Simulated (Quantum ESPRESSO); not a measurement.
# NbC (Niobocarbide): functionals and potentials for phonons, part 2 of 3

Wanted: the same phonon run on NbC (Niobocarbide) at several levels.

Quantum ESPRESSO 7.5; DFT LDA, scalar-relativistic, plane waves, PseudoDojo norm-conserving pseudopotentials.

So far. Step 5 (Linear response at Γ): The acoustic modes at Γ come out as far as 0.7 cm⁻¹ from zero, where they should vanish, a small numerical error.

## (6) Modes with the sum rule

A rigid shift of the crystal must cost nothing, but grids and finite bases break this; the acoustic sum rule is imposed before the matrix is diagonalised again.

dynmat.in reads:

```
 &input
    fildyn='g.dyn',
    asr='simple',
    fileig='dynmat.eig',
 /
```

Run with:

```console
dynmat.x -in dynmat.in > dynmat.out
```

The program printed:

```text
[banner, memory and clock lines left out]
Program DYNMAT v.7.5

     Reading Dynamical Matrix from file g.dyn
     ...Force constants read
     ...epsilon and Z* not read (not found on file)
     A direction for q was not specified:TO-LO splitting will be absent

     Polarizability (A^3 units)
     multiply by 1.000000 for Clausius-Mossotti correction
         0.000000    0.000000    0.000000
         0.000000    0.000000    0.000000
         0.000000    0.000000    0.000000

     IR activities are in (D/A)^2/amu units

# mode   [cm-1]    [THz]      IR
    1     -0.00   -0.0000    0.0000
    2     -0.00   -0.0000    0.0000
    3      0.00    0.0000    0.0000
    4    552.11   16.5518    0.0000
    5    552.11   16.5518    0.0000
    6    552.11   16.5518    0.0000
```

The job ended after 0.72 s (1 thread of Intel Xeon at 2.70GHz, shared host).

Unit eigenvectors of the mass-weighted matrix after the sum rule; no LO-TO term. Modes at Γ, with each element's share of the kinetic energy:

| mode | frequency (cm⁻¹) | symmetry | Nb % | C % |
| --- | --- | --- | --- | --- |
| 1 | 0.0 | acoustic | 89 | 11 |
| 2 | 0.0 | acoustic | 89 | 11 |
| 3 | 0.0 | acoustic | 89 | 11 |
| 4 | 552.1 | T1u | 11 | 89 |
| 5 | 552.1 | T1u | 11 | 89 |
| 6 | 552.1 | T1u | 11 | 89 |

Displacements in mode 6 (552.1 cm⁻¹), the largest set to 1:
```
Nb1  0.00  0.00 -0.13
C2   0.00  0.00  1.00
```

The rule moves no optical mode by more than 0.1 cm⁻¹.

## (7) Relaxing the cell and atoms, PBE, PseudoDojo NC

Each level has its own equilibrium cell, and frequencies belong to that cell.

The potential files change with the level, under the same file names as before.

This step: DFT PBE, scalar-relativistic, plane waves, PseudoDojo norm-conserving pseudopotentials (Quantum ESPRESSO 7.5).

relax.in reads:

```
 &control
    calculation='vc-relax',
    prefix='x',
    outdir='./tmp',
    pseudo_dir='./pseudo',
    tprnfor=.true.,
    tstress=.true.,
    forc_conv_thr=2.0d-05,
    etot_conv_thr=1.0d-07,
    nstep=40,
 /
 &system
    ibrav=0,
    nat=2,
    ntyp=2,
    ecutwfc=98,
    occupations='smearing',
    smearing='mv',
    degauss=0.02,
 /
 &electrons
    conv_thr=1.0d-11,
    mixing_beta=0.7,
    electron_maxstep=100,
 /
 &ions
 /
 &cell
    press_conv_thr=0.2,
 /
ATOMIC_SPECIES
 Nb     92.9064  Nb.upf
 C      12.0110  C.upf
CELL_PARAMETERS angstrom
     0.000000000    2.214625765    2.214625765
     2.214625765    0.000000000    2.214625765
     2.214625765    2.214625765    0.000000000
ATOMIC_POSITIONS crystal
 Nb     0.000000000   0.000000000   0.000000000
 C      0.500000000   0.500000000   0.500000000
K_POINTS automatic
 14 14 14 0 0 0
```

Run with:

```console
OMP_NUM_THREADS=1 mpirun -n 4 pw.x -nk 4 -in relax.in > relax.out
```

The program printed:

```text
[banners, grids, parts of the stress and lines that vanish by symmetry left out]
[banner, memory and clock lines left out]
Program PWSCF v.7.5

[...]
kinetic-energy cutoff     =      98.0000  Ry
     charge density cutoff     =     392.0000  Ry
     scf convergence threshold =      1.0E-11
[...]
energy convergence thresh.=      1.0E-07
     force convergence thresh. =      2.0E-05
     press convergence thresh. =      2.0E-01
     Exchange-correlation= PBE
                           (   1   4   3   4   0   0   0)
[...]
48 Sym. Ops., with inversion, found
[...]
number of k points=   104  Marzari-Vanderbilt smearing, width (Ry)=  0.0200
[...]
End of self-consistent calculation
[...]
the Fermi energy is    19.5964 ev
!    total energy              =    -136.69731205 Ry
[...]
kinetic-energy cutoff     =      98.0000  Ry
     charge density cutoff     =     392.0000  Ry
     scf convergence threshold =      1.0E-13
[...]
press convergence thresh. =      2.0E-01
     Exchange-correlation= PBE
                           (   1   4   3   4   0   0   0)
[...]
48 Sym. Ops., with inversion, found
[...]
number of k points=   104  Marzari-Vanderbilt smearing, width (Ry)=  0.0200
[...]
End of self-consistent calculation
[...]
the Fermi energy is    18.7731 ev
!    total energy              =    -136.69967901 Ry
[...]
convergence has been achieved in  19 iterations
[...]
atom    1 type  1   force =    -0.00000000    0.00000000   -0.00000000
     atom    2 type  2   force =     0.00000000    0.00000000   -0.00000000
     Total force =     0.000000     Total SCF correction =     0.000000
[...]
total   stress  (Ry/bohr**3)                   (kbar)     P=       -0.12
[...]
XML data file, charge density, pseudopotentials, collected wavefunctions
```

Wall time 2 min (4 MPI ranks); 7.9 min of CPU time.

Step by step:

| step | energy less that of the first step (eV) | largest force (eV/Å) | pressure (GPa) | volume (Å³) |
| --- | --- | --- | --- | --- |
| 1 | 0.0000 | 0.0000 | 12.50 | 21.72 |
| 2 | -0.0196 | 0.0000 | -7.01 | 23.14 |
| 3 | -0.0321 | 0.0000 | -0.45 | 22.61 |
| 4 | -0.0321 | 0.0000 | 0.02 | 22.57 |
| 5 | -0.0321 | 0.0000 | -0.01 | 22.58 |
| 6 | -0.0322 | 0.0000 | -0.01 | 22.58 |

| conventional cell, symmetrised | before | after | change |
| --- | --- | --- | --- |
| a (Å) | 4.429 | 4.486 | +1.3 % |
| b (Å) | 4.429 | 4.486 | +1.3 % |
| c (Å) | 4.429 | 4.486 | +1.3 % |
| volume (Å³/atom) | 10.86 | 11.29 | +3.9 % |

The relaxed structure:

```
Nb C
1.0
     0.00000    2.24322    2.24322
     2.24322    0.00000    2.24322
     2.24322    2.24322    0.00000
Nb C
1 1
Direct
  0.00000 0.00000 0.00000
  0.50000 0.50000 0.50000
```

Numbers from this step:

| Quantity | Value |
| --- | --- |
| volume per atom | 11.29 Å³ |
| pressure | -0.01200 GPa |

The volume changes by +3.9 % from the cell with which this run began.

## (8) Self-consistent run for the response, PBE, PseudoDojo NC

scf.in reads:

```
 &control
    calculation='scf',
    prefix='x',
    outdir='./tmp',
    pseudo_dir='./pseudo',
    tprnfor=.true.,
    tstress=.true.,
 /
 &system
    ibrav=0,
    nat=2,
    ntyp=2,
    ecutwfc=82.0,
    occupations='smearing',
    smearing='mv',
    degauss=0.02,
 /
 &electrons
    conv_thr=1.0d-12,
    mixing_beta=0.7,
    electron_maxstep=100,
 /
ATOMIC_SPECIES
 Nb     92.9064  Nb.upf
 C      12.0110  C.upf
CELL_PARAMETERS angstrom
     0.000000000    2.243217826    2.243217826
     2.243217826    0.000000000    2.243217826
     2.243217826    2.243217826    0.000000000
ATOMIC_POSITIONS crystal
 Nb     0.000000000   0.000000000   0.000000000
 C      0.500000000   0.500000000   0.500000000
K_POINTS automatic
 14 14 14 0 0 0
```

Run with:

```console
OMP_NUM_THREADS=1 mpirun -n 4 pw.x -nk 4 -in scf.in > scf.out
```

The program printed:

```text
[banners, grids, parts of the stress and lines that vanish by symmetry left out]
[banner, memory and clock lines left out]
Program PWSCF v.7.5

[...]
kinetic-energy cutoff     =      82.0000  Ry
     charge density cutoff     =     328.0000  Ry
     scf convergence threshold =      1.0E-12
[...]
Exchange-correlation= PBE
                           (   1   4   3   4   0   0   0)
[...]
48 Sym. Ops., with inversion, found
[...]
number of k points=   104  Marzari-Vanderbilt smearing, width (Ry)=  0.0200
[...]
End of self-consistent calculation
[...]
the Fermi energy is    18.7731 ev
!    total energy              =    -136.69961344 Ry
[...]
convergence has been achieved in  20 iterations
[...]
atom    1 type  1   force =    -0.00000000    0.00000000   -0.00000000
     atom    2 type  2   force =    -0.00000000    0.00000000   -0.00000000
     Total force =     0.000000     Total SCF correction =     0.000000
[...]
total   stress  (Ry/bohr**3)                   (kbar)     P=       -0.96
[...]
XML data file, charge density, pseudopotentials, collected wavefunctions
```

Run time: 30 s. Hardware: 4 MPI ranks.

Numbers from this step:

```yaml
pressure: -0.09600 GPa
```

## (9) Zone-centre response, PBE, PseudoDojo NC

It starts from a fresh copy of the ground state of step 8.

ph.in reads:

```
phonons
 &inputph
    prefix='x',
    outdir='./tmp',
    fildyn='g.dyn',
    tr2_ph=1.0d-18,
    alpha_mix(1)=0.4,
    nmix_ph=8,
 /
0.000000000000 0.000000000000 0.000000000000
```

Run with:

```console
OMP_NUM_THREADS=1 mpirun -n 4 ph.x -nk 4 -in ph.in > ph.out
```

The program printed:

```text
[banners, grids, parts of the stress and lines that vanish by symmetry left out]
[banner, memory and clock lines left out]
Program PHONON v.7.5

[...]
Exchange-correlation= PBE
                           (   1   4   3   4   0   0   0)
[...]
kinetic-energy cut-off    =      82.0000  Ry
     charge density cut-off    =     328.0000  Ry
     convergence threshold     =      1.0E-18
[...]
Exchange-correlation= PBE
                           (   1   4   3   4   0   0   0)
[...]
q = (   0.0000000   0.0000000   0.0000000 )
     49 Sym.Ops. (with q -> -q+G )
     G cutoff =  298.5965  (  15353 G-vectors)     FFT grid: ( 36, 36, 36)
     number of k points=   104  Marzari-Vanderbilt smearing, width (Ry)=  0.0200
[...]
Mode symmetry, O_h (m-3m)  point group:
[...]
Representation #   1 modes #   1   2   3
[...]
End of self-consistent calculation
     Convergence has been achieved
     Representation #   2 modes #   4   5   6
[...]
End of self-consistent calculation
     Convergence has been achieved
[...]
q = (    0.000000000   0.000000000   0.000000000 )
[...]
freq (    1) =      -0.011110 [THz] =      -0.370596 [cm-1]
     freq (    2) =      -0.011110 [THz] =      -0.370596 [cm-1]
     freq (    3) =      -0.011110 [THz] =      -0.370596 [cm-1]
     freq (    4) =      15.519924 [THz] =     517.688939 [cm-1]
     freq (    5) =      15.519924 [THz] =     517.688939 [cm-1]
     freq (    6) =      15.519924 [THz] =     517.688939 [cm-1]
[...]
Mode symmetry, O_h (m-3m)  point group:
     freq (   1-   3) =         -0.4  [cm-1]   --> T_1u G_15  G_4- I
     freq (   4-   6) =        517.7  [cm-1]   --> T_1u G_15  G_4- I
```

Elapsed: 3.5 min, on 4 MPI ranks.

This step gave:

```yaml
largest_acoustic_frequency_at_the_zone_centre_before_the_sum_rule: -0.37 cm⁻¹
highest_optical_zone_centre_mode_no_lo_to_term: 517.7 cm⁻¹
lowest_optical_zone_centre_mode: 517.7 cm⁻¹
```

The acoustic modes at Γ come out as far as 0.4 cm⁻¹ from zero, where they should vanish, a small numerical error.

## (10) Modes with the sum rule, PBE, PseudoDojo NC

dynmat.in is that of step 6.

Run with:

```console
dynmat.x -in dynmat.in > dynmat.out
```

The program printed:

```text
[banner, memory and clock lines left out]
Program DYNMAT v.7.5

     Reading Dynamical Matrix from file g.dyn
     ...Force constants read
     ...epsilon and Z* not read (not found on file)
     A direction for q was not specified:TO-LO splitting will be absent

     Polarizability (A^3 units)
     multiply by 1.000000 for Clausius-Mossotti correction
         0.000000    0.000000    0.000000
         0.000000    0.000000    0.000000
         0.000000    0.000000    0.000000

     IR activities are in (D/A)^2/amu units

# mode   [cm-1]    [THz]      IR
    1      0.00    0.0000    0.0000
    2      0.00    0.0000    0.0000
    3      0.00    0.0000    0.0000
    4    517.69   15.5201    0.0000
    5    517.69   15.5201    0.0000
    6    517.69   15.5201    0.0000
```

Elapsed: 0.72 s, on 1 thread.

Unit eigenvectors of the mass-weighted matrix after the sum rule; no LO-TO term. Modes at Γ, with each element's share of the kinetic energy:

| mode | frequency (cm⁻¹) | symmetry | Nb % | C % |
| --- | --- | --- | --- | --- |
| 1 | 0.0 | acoustic | 89 | 11 |
| 2 | 0.0 | acoustic | 89 | 11 |
| 3 | 0.0 | acoustic | 89 | 11 |
| 4 | 517.7 | T1u | 11 | 89 |
| 5 | 517.7 | T1u | 11 | 89 |
| 6 | 517.7 | T1u | 11 | 89 |

With PBE and PseudoDojo NC the highest optical mode lies at 518 cm⁻¹, -6.2 % from the first level, in a cell 3.9 % larger.

## (11) Check by a frozen phonon, PBE, PseudoDojo NC

The atoms are moved along one mode, by 0.015 Å at most in any Cartesian component, and the restoring forces give its frequency without the response code: a check of the response kernel of this functional.

frozen.in, as its differences from scf.in of step 8:

```diff
@@ -6,3 +6,2 @@
     tprnfor=.true.,
-    tstress=.true.,
  /
@@ -18,3 +17,3 @@
  &electrons
-    conv_thr=1.0d-12,
+    conv_thr=1.0d-11,
     mixing_beta=0.7,
@@ -30,4 +29,4 @@
 ATOMIC_POSITIONS crystal
- Nb     0.000000000   0.000000000   0.000000000
- C      0.500000000   0.500000000   0.500000000
+ Nb     0.000432312  -0.000432312  -0.000432312
+ C      0.496656589   0.503343411   0.503343411
 K_POINTS automatic
```

Run with:

```console
OMP_NUM_THREADS=1 mpirun -n 4 pw.x -nk 4 -in frozen.in > frozen.out
```

The program printed:

```text
[banner, memory and clock lines left out]
Program PWSCF v.7.5

     Message from routine setup:
     using ibrav=0 with symmetry is DISCOURAGED, use correct ibrav instead

     G-vector sticks info

     bravais-lattice index     =            0
     lattice parameter (alat)  =       5.9949  a.u.
     unit-cell volume          =     152.3495 (a.u.)^3
     number of atoms/cell      =            2
     number of atomic types    =            2
     number of electrons       =        17.00
     number of Kohn-Sham states=           13
     kinetic-energy cutoff     =      82.0000  Ry
     charge density cutoff     =     328.0000  Ry
     scf convergence threshold =      1.0E-11
     mixing beta               =       0.7000
     number of iterations used =            8  plain     mixing
     Exchange-correlation= PBE
                           (   1   4   3   4   0   0   0)

     celldm(1)=   5.994947  celldm(2)=   0.000000  celldm(3)=   0.000000
     celldm(4)=   0.000000  celldm(5)=   0.000000  celldm(6)=   0.000000

     crystal axes: (cart. coord. in units of alat)
               a(1) = (   0.000000   0.707107   0.707107 )
               a(2) = (   0.707107   0.000000   0.707107 )
               a(3) = (   0.707107   0.707107   0.000000 )

     reciprocal axes: (cart. coord. in units 2 pi/alat)
               b(1) = ( -0.707107  0.707107  0.707107 )
               b(2) = (  0.707107 -0.707107  0.707107 )
               b(3) = (  0.707107  0.707107 -0.707107 )

     PseudoPot. # 1 for Nb read from file:
     ./pseudo/Nb.upf
     Pseudo is Norm-conserving + core correction, Zval = 13.0
     Using radial grid of 1680 points,  6 beta functions with:
                l(1) =   0
                l(2) =   0
                l(3) =   1
                l(4) =   1
                l(5) =   2
                l(6) =   2

     PseudoPot. # 2 for C  read from file:
     ./pseudo/C.upf
     Pseudo is Norm-conserving + core correction, Zval =  4.0
     Using radial grid of 1248 points,  4 beta functions with:
                l(1) =   0
                l(2) =   0
                l(3) =   1
                l(4) =   1

     atomic species   valence    mass     pseudopotential
     Nb               13.00    92.90640     Nb( 1.00)
     C                 4.00    12.01100     C ( 1.00)

      8 Sym. Ops. (no inversion) found

   Cartesian axes

     site n.     atom                  positions (alat units)
         1        Nb     tau(   1) = (  -0.0006114  -0.0000000   0.0000000  )
         2        C      tau(   2) = (   0.7118351   0.7071068   0.7071068  )

     number of k points=   244  Marzari-Vanderbilt smearing, width (Ry)=  0.0200

     Number of k-points >= 100: set verbosity='high' to print them.

     Dense  grid:    15353 G-vectors     FFT dimensions: (  36,  36,  36)

     Initial potential from superposition of free atoms

     starting charge      16.9976, renormalised to      17.0000
     Starting wfcs are   14 randomized atomic wfcs

     per-process dynamical memory:    38.8 Mb

     Self-consistent Calculation

     iteration #  1     ecut=    82.00 Ry     beta= 0.70
     Davidson diagonalization with overlap
     ethr =  1.00E-02,  avg # of iterations =  2.2

     total energy              =    -136.14500694 Ry
     estimated scf accuracy    <       1.06167514 Ry

     iteration #  2     ecut=    82.00 Ry     beta= 0.70
     Davidson diagonalization with overlap
     ethr =  6.25E-03,  avg # of iterations =  2.1

     total energy              =    -136.28955064 Ry
     estimated scf accuracy    <       2.34312425 Ry

     iteration #  3     ecut=    82.00 Ry     beta= 0.70
     Davidson diagonalization with overlap
     ethr =  6.25E-03,  avg # of iterations =  2.0

     total energy              =    -136.69975826 Ry
     estimated scf accuracy    <       0.01300887 Ry

     iteration #  4     ecut=    82.00 Ry     beta= 0.70
     Davidson diagonalization with overlap
     ethr =  7.65E-05,  avg # of iterations =  3.1

     total energy              =    -136.69813074 Ry
     estimated scf accuracy    <       0.00903938 Ry

     iteration #  5     ecut=    82.00 Ry     beta= 0.70
     Davidson diagonalization with overlap
     ethr =  5.32E-05,  avg # of iterations =  2.0

     total energy              =    -136.69947321 Ry
     estimated scf accuracy    <       0.00993898 Ry

     iteration #  6     ecut=    82.00 Ry     beta= 0.70
     Davidson diagonalization with overlap
     ethr =  5.32E-05,  avg # of iterations =  1.0

     total energy              =    -136.69965263 Ry
     estimated scf accuracy    <       0.00215161 Ry

     iteration #  7     ecut=    82.00 Ry     beta= 0.70
     Davidson diagonalization with overlap
     ethr =  1.27E-05,  avg # of iterations =  1.1

     total energy              =    -136.69947121 Ry
     estimated scf accuracy    <       0.00099891 Ry

     iteration #  8     ecut=    82.00 Ry     beta= 0.70
     Davidson diagonalization with overlap
     ethr =  5.88E-06,  avg # of iterations =  1.4

     total energy              =    -136.69946881 Ry
     estimated scf accuracy    <       0.00017874 Ry

     iteration #  9     ecut=    82.00 Ry     beta= 0.70
     Davidson diagonalization with overlap
     ethr =  1.05E-06,  avg # of iterations =  2.2

     total energy              =    -136.69950230 Ry
     estimated scf accuracy    <       0.00000021 Ry

     iteration # 10     ecut=    82.00 Ry     beta= 0.70
     Davidson diagonalization with overlap
     ethr =  1.25E-09,  avg # of iterations =  4.5

     total energy              =    -136.69950305 Ry
     estimated scf accuracy    <       0.00000014 Ry

     iteration # 11     ecut=    82.00 Ry     beta= 0.70
     Davidson diagonalization with overlap
     ethr =  8.18E-10,  avg # of iterations =  2.1

     total energy              =    -136.69950273 Ry
     estimated scf accuracy    <       0.00000087 Ry

     iteration # 12     ecut=    82.00 Ry     beta= 0.70
     Davidson diagonalization with overlap
     ethr =  8.18E-10,  avg # of iterations =  2.4

     total energy              =    -136.69950290 Ry
     estimated scf accuracy    <          4.9E-09 Ry

     iteration # 13     ecut=    82.00 Ry     beta= 0.70
     Davidson diagonalization with overlap
     ethr =  2.90E-11,  avg # of iterations =  1.9

     total energy              =    -136.69950290 Ry
     estimated scf accuracy    <          3.4E-09 Ry

     iteration # 14     ecut=    82.00 Ry     beta= 0.70
     Davidson diagonalization with overlap
     ethr =  2.02E-11,  avg # of iterations =  1.9

     total energy              =    -136.69950290 Ry
     estimated scf accuracy    <          2.2E-11 Ry

     iteration # 15     ecut=    82.00 Ry     beta= 0.70
     Davidson diagonalization with overlap
     ethr =  1.28E-13,  avg # of iterations =  3.9

     total energy              =    -136.69950290 Ry
     estimated scf accuracy    <          7.3E-11 Ry

     iteration # 16     ecut=    82.00 Ry     beta= 0.70
     Davidson diagonalization with overlap
     ethr =  1.28E-13,  avg # of iterations =  1.0

     total energy              =    -136.69950290 Ry
     estimated scf accuracy    <          6.7E-11 Ry

     iteration # 17     ecut=    82.00 Ry     beta= 0.70
     Davidson diagonalization with overlap
     ethr =  1.28E-13,  avg # of iterations =  2.1

     End of self-consistent calculation

     Number of k-points >= 100: set verbosity='high' to print the bands.

     the Fermi energy is    18.7724 ev

!    total energy              =    -136.69950290 Ry
     estimated scf accuracy    <          5.1E-13 Ry
     smearing contrib. (-TS)   =       0.00007264 Ry
     internal energy E=F+TS    =    -136.69957553 Ry

     The total energy is F=E-TS. E is the sum of the following terms:
     one-electron contribution =      -7.71865460 Ry
     hartree contribution      =      14.85021636 Ry
     xc contribution           =     -30.41948255 Ry
     ewald contribution        =    -113.41165473 Ry

     convergence has been achieved in  17 iterations

     Forces acting on atoms (cartesian axes, Ry/au):

     atom    1 type  1   force =     0.00690625    0.00000000   -0.00000000
     atom    2 type  2   force =    -0.00690625   -0.00000000    0.00000000

     Total force =     0.009767     Total SCF correction =     0.000000

     XML data file, charge density, pseudopotentials, collected wavefunctions
```

The job ended after 52 s (4 MPI ranks).

This step gave:

| Property | Result |
| --- | --- |
| frequency from the forces | 517.7 cm⁻¹ |
| frequency from linear response | 517.7 cm⁻¹ |

The forces give 517.7 cm⁻¹ against 517.7 cm⁻¹ from linear response after the sum rule.

(Continued in part 3 of 3.)

[Host names and launcher messages were left out of these logs when they were recorded.]

[Logs are printed without paths, hosts, clocks, repeated set-up lines and the standing remarks that a program may print on its own settings, such as how far it seeks lower states.]

[Hosts, paths, dates, database ids (printed as entryN), source tags and the programs' standing remarks are cut or masked in the printed files.]
